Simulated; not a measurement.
# Heat capacity, zero-point energy and vibrational entropy of ZrB₂ from moments of its phonon spectrum

Zirconium diboride is a metallic ceramic for very hot surfaces. Its heat capacity governs how fast a part warms, and its zero-point energy and entropy enter the balance between competing phases. A full phonon spectrum gives all three, but often only an average frequency is at hand. How much is lost if one such number replaces the spectrum, for the heat capacity at 250 K, the zero-point energy and the entropy at 1000 K? The first attempt below contains an error in one of the three quantities, which is found and corrected further on.

## From modes to moments

In the harmonic approximation the crystal is a set of independent oscillators, three for each atom. With x = ħω/k_BT, one mode contributes

C = k_B x² eˣ/(eˣ − 1)²

to the heat capacity and ½ħω to the zero-point energy. Angle brackets denote averages over all modes.

The Debye approximation replaces the true spectrum by g(ω) = 3ω²/ω_D³ up to a cut-off ω_D. Its moments are

⟨ω²⟩ = (3/5) ω_D², ⟨ω⟩ = (3/4) ω_D, ⟨ln ω⟩ = ln ω_D − 1/3.

The cut-off is chosen here to reproduce the true ⟨ω²⟩, which defines Θ₂ = ħω_D/k_B. The Einstein approximation goes further and puts every mode at the single frequency √⟨ω²⟩, so that Θ_E = √(3/5) Θ₂.

| quantity | symbol | value | unit | origin |
| --- | --- | --- | --- | --- |
| Debye temperature that reproduces the mean square frequency of the computed spectrum | Θ_2 | 959.0 | K | computed [1] |
| geometric mean frequency of the spectrum | ν~_log | 426.6 | cm⁻¹ | computed [1] |
| temperature for the heat capacity | T | 250 | K | chosen condition |
| temperature for the entropy | T' | 1000 | K | chosen condition |
| arithmetic mean frequency of the spectrum | ⟨ν~⟩ | 476.8 | cm⁻¹ | computed [1] |
| highest frequency of the spectrum | ν~_max | 774.8 | cm⁻¹ | computed [1] |

[1] Computed: unnamed code, DFT PBE, scalar-relativistic, plane waves, PAW; PAW set soft_1.

Constants: R = 8.3145 J/(mol K); k_B = 8.6173×10⁻⁵ eV/K; hc/k_B = 1.4388 K per cm⁻¹.

The spectrum behind these averages was computed with the following settings.

The runs behind the computed values (settings):

| task | program | k mesh | q mesh or supercell | cutoff | occupations | volume an atom (Å³) | gap on the mesh (eV) |
| --- | --- | --- | --- | --- | --- | --- | --- |
| phonons by linear response | unnamed code | 9×9×9 | 3×3×3 | 420 eV | methfessel-paxton 0.2 eV | 10.286 | none |

## Heat capacity at 250 K

The reduced Debye temperature is

x_D = Θ₂/T = 959.0 K / 250 K = 3.836.

Summing the mode formula over the Debye spectrum gives, for a mole of atoms,

C_D = 9R I/x_D³, with I = ∫₀^x_D t⁴eᵗ/(eᵗ − 1)² dt.

The integral is done by Simpson's rule with eight intervals.

Integrand t⁴eᵗ/(eᵗ − 1)² at 9 even points from 0 to the upper limit (arithmetic):

| t | integrand | Simpson weight |
| --- | --- | --- |
| 0 | 0 | 1 |
| 0.4795 | 0.2256 | 4 |
| 0.9590 | 0.8523 | 2 |
| 1.438 | 1.747 | 4 |
| 1.918 | 2.732 | 2 |
| 2.397 | 3.636 | 4 |
| 2.877 | 4.331 | 2 |
| 3.357 | 4.750 | 4 |
| 3.836 | 4.881 | 1 |

Each integrand is multiplied by its weight, the products are added, and the sum is multiplied by a third of the step, 0.4795/3. The result is I = 9.932; the rounded table entries can move the last figure by one. Then

C_D = 9 × 8.3145 × 9.932 / 3.836³ = 13.17 J/(mol K).

For the Einstein model,

x_E = √0.6 × 3.836 = 2.971, exp(2.971) = 19.51,

C_E = 3R x_E² exp(x_E)/(exp(x_E) − 1)²

C_E = 3 × 8.3145 × 2.971² × 19.51 / 18.51² = 12.54 J/(mol K).

## Zero-point energy

Three modes an atom, each with ½ħω, give (3/2)ħ⟨ω⟩. With the Debye value of ⟨ω⟩ this becomes

Z = (9/8) k_BΘ₂ = (9/8) × 8.6173×10⁻⁵ eV/K × 959.0 K × 10³ meV/eV = 92.97 meV.

## Entropy at 1000 K, first attempt

The free energy of a mode is k_BT ln[2 sinh(x/2)]. When x is small, its temperature derivative gives the leading terms

S ≈ 3R[1 + ln(k_BT′/ħω_log)], with ln ω_log = ⟨ln ω⟩.

For a Debye spectrum ω_log = e^(−1/3) ω_D, so the bracket becomes 4/3 + ln(T′/Θ). With the Debye temperature already in use,

S = 3 × 8.3145 × [4/3 + ln(1000/959.0)] = 34.30 J/(mol K).

## A check on the Debye temperature

The last formula assumes that Θ₂ also reproduces the geometric mean frequency. That mean is in the data, so the assumption can be tested. The Debye temperature that belongs to it is

Θ₀ = e^(1/3) (hc/k_B) ν̃_log = e^(1/3) × 1.4388 × 426.6 = 856.6 K.

This is 102.4 K below Θ₂, so the entropy cannot stand.

The arithmetic mean points the same way. The cut-off that belongs to Θ₂ is

ν̃_D = 959.0 / 1.4388 = 666.5 cm⁻¹,

and ⟨ν̃⟩/ν̃_D = 476.8/666.5 = 0.715, where a Debye spectrum has 0.75. For a given mean square, a lower mean signifies a wider spread of frequencies.

The fault was to use a temperature fitted to ⟨ω²⟩, which stresses the stiff modes, in a formula governed by ⟨ln ω⟩, which gives soft modes more say. The two temperatures are interchangeable only if the spectrum has the Debye shape, or by accident.

The repair is to use ω_log itself. The first quantum correction, dropped above, is also restored. Carrying the expansion of the free energy further gives

S = 3R[1 + ln(k_BT′/ħω_log) + ⟨x²⟩/24 − ⟨x⁴⟩/960 + …].

Here ⟨x²⟩ = 0.6 (Θ₂/T′)² is exact, because Θ₂ was defined by that moment. Stopping after this term,

⟨x²⟩/24 = 0.6 × 0.9590² / 24 = 0.02299,

S = 3 × 8.3145 × [1 + ln(1000/(1.4388 × 426.6)) + 0.02299] = 37.69 J/(mol K).

Of the 3.39 J/(mol K) gained, about 2.8 comes from the correct mean frequency and about 0.6 from the quantum term.

## Against the full spectrum

The reference is the sum over the full harmonic spectrum from which the moments were taken. The comparison therefore tests the assumed shape of the spectrum, not the density functional.

| quantity | this estimate | held against | unit | estimate less reference |
| --- | --- | --- | --- | --- |
| Debye heat capacity at 250 K, against the sum over the full harmonic spectrum | 13.17 | 14.01 (a) | J/(mol K) | −0.84 (−6.0 %) |
| Einstein heat capacity at 250 K, against the sum over the full harmonic spectrum | 12.54 | 14.01 (a) | J/(mol K) | −1.47 (−10.5 %) |
| zero-point energy an atom, against the sum over the full harmonic spectrum | 92.97 | 88.67 (a) | meV | +4.3 (+4.8 %) |
| entropy at 1000 K, against the sum over the full harmonic spectrum | 37.69 | 37.68 (a) | J/(mol K) | +0.010 (+0.0 %) |

(a) Full calculation, as in [1].

The sign of the Einstein error can be shown. The mode heat capacity equals k_B(x/2)²/sinh²(x/2). By the product formula for sinh, this is k_B times a product of factors (1 + x²/4π²n²)⁻², n = 1, 2, …, and so a convex function of x². The average of a convex function is never below its value at the average. The Einstein model is thus a lower bound for every spectrum with the same ⟨ω²⟩.

The Debye spectrum has some spread and recovers part of the loss. The true spectrum is wider still, which accounts for the remaining deficit of 6.0 %. A zirconium atom is about eight times as heavy as a boron atom, and the full calculation shows the modes split into a lower group, mainly zirconium motion, and an upper group, mainly boron motion, with a gap between them. Boron motion dominates ⟨ω²⟩, while the slower zirconium modes are already well excited at 250 K.

The zero-point error is fully explained by the ratio found above. The Debye shape puts the mean frequency at 0.75 of the cut-off instead of 0.715, which is too high by nearly 5 %. When ⟨ν̃⟩ is known, (3/2)hc⟨ν̃⟩ gives the harmonic zero-point energy with no assumption about shape.

The entropies differ by only about 0.01 J/(mol K), the size of the first omitted term of the series, but this is not the success of a one-parameter model. The estimate uses two exact moments, and only the cutting-off of the series is tested. A Debye model with Θ₂ alone would fall short by about 2.8 J/(mol K). With Θ₀ alone it would lose only about 0.1, through a slightly small quantum term.

One parameter therefore serves ZrB₂ to about 5 or 6 % for the heat capacity and zero-point energy if the Debye shape is used with Θ₂. For the entropy at 1000 K one parameter is enough if it is the geometric mean.

## Where the formulas hold

The entropy series needs every mode to satisfy x < 2π, since sinh(x/2) vanishes at x = ±2πi. With the highest frequency at 774.8 cm⁻¹, this means temperatures above roughly 180 K. At 1000 K the first omitted term is only about 0.01 J/(mol K), but it grows as 1/T⁴ on cooling. Near and below the limit, the sum over the full spectrum takes over.

The Debye heat capacity with Θ₂ improves on heating, because its first two high-temperature terms are exact. At sufficiently low temperatures only long sound waves are excited, and the Debye temperature must come from the sound velocities. At a few kelvin the conduction electrons of this metal also count.

At high temperature a measured C_P includes thermal expansion, anharmonicity and electronic excitations, which these harmonic, fixed-volume formulas leave out. The zero-point formula has no temperature limit of its own; its accuracy rests on the shape of the spectrum and on the harmonic approximation.

Wall times in the study that this comes from, which may hold more runs than are used here (PBE, ZrB2, 3 atoms, cutoff 420 eV), all on 1 × NVIDIA GB200 (shared by up to 2 runs) with 16 threads of Arm Neoverse V2, shared host:

| run | k-mesh | q-mesh | dense mesh | wall time |
| --- | --- | --- | --- | --- |
| cell relaxation | 12×12×8 | – | – | 2.7 s |
| cell relaxation | 9×9×8 | – | – | 2.8 s |
| DFPT phonons and electron-phonon coupling | 9×9×9 | 3×3×3 | 18×18×12 | 19 s |

[Starting structures of one or more of these runs were taken from the Crystallography Open Database.]
